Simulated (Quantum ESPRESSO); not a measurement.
Entries from a set of simulations; values are calculated unless marked as measured.

```xyz
10
Lattice="1.474 -5.296 0.000 1.474 5.296 0.000 0.000 0.000 5.256" Properties=species:S:1:pos:R:3 pbc="T T T" subject="CuH2O2 (Spertiniite): which magnetic order is lowest" method="PBEsol with U = 6 eV on Cu d (ortho-atomic projectors); plane waves with GBRV 1.5 PBEsol potentials, no spin-orbit coupling, projections on orthogonalised atomic orbitals (and 2 further levels or steps)" program="Quantum ESPRESSO 7.5" settings_of_one_run="GBRV 1.5 PBEsol, cutoff 544.23 eV, 8×8×4 k-mesh, 51 bands, fermi-dirac occupations, smearing width 0.05 eV, collinear spin, SCF threshold 2.00e-8, Hubbard form dudarev, Hubbard projectors ortho-atomic, starting moments 1 1 0 0 0 0 0 0 0 0 μB" cost="4 runs, 5.6 min in all on 4 MPI ranks of Arm Neoverse V2, shared host (the runs of this entry)" notes="Only these 2 starts were compared; other wavevectors, canted and longer-period orders were not." lowest_state_found="ferromagnetic (from ferro ++)" largest_site_moment="0.744 μB" next_state_with_moments="antiferromagnetic, 0.427 meV a seeded atom higher"
Cu    1.474   -3.369    1.314
Cu    1.474    3.369    3.942
H     1.474    0.061    2.165
H     1.474   -0.061    4.793
H     1.474    4.238    1.006
H     1.474   -4.238    3.634
O     1.474    0.618    1.332
O     1.474   -0.618    3.960
O     1.474    3.172    1.034
O     1.474   -3.172    3.662
```

[Logs and program files are shortened in this print: banners, set-up blocks, solver, clock and traceback lines can be left out without a mark of their own.]

[Logs are printed without paths, hosts, clocks, repeated set-up lines and the standing remarks that a program may print on its own settings, such as how far it seeks lower states.]

[Hosts, paths, dates, database ids (printed as entryN), source tags and the programs' standing remarks are cut or masked in the printed files.]

[Where a cell is said to come from a database of computed structures, the database is the Materials Project.]
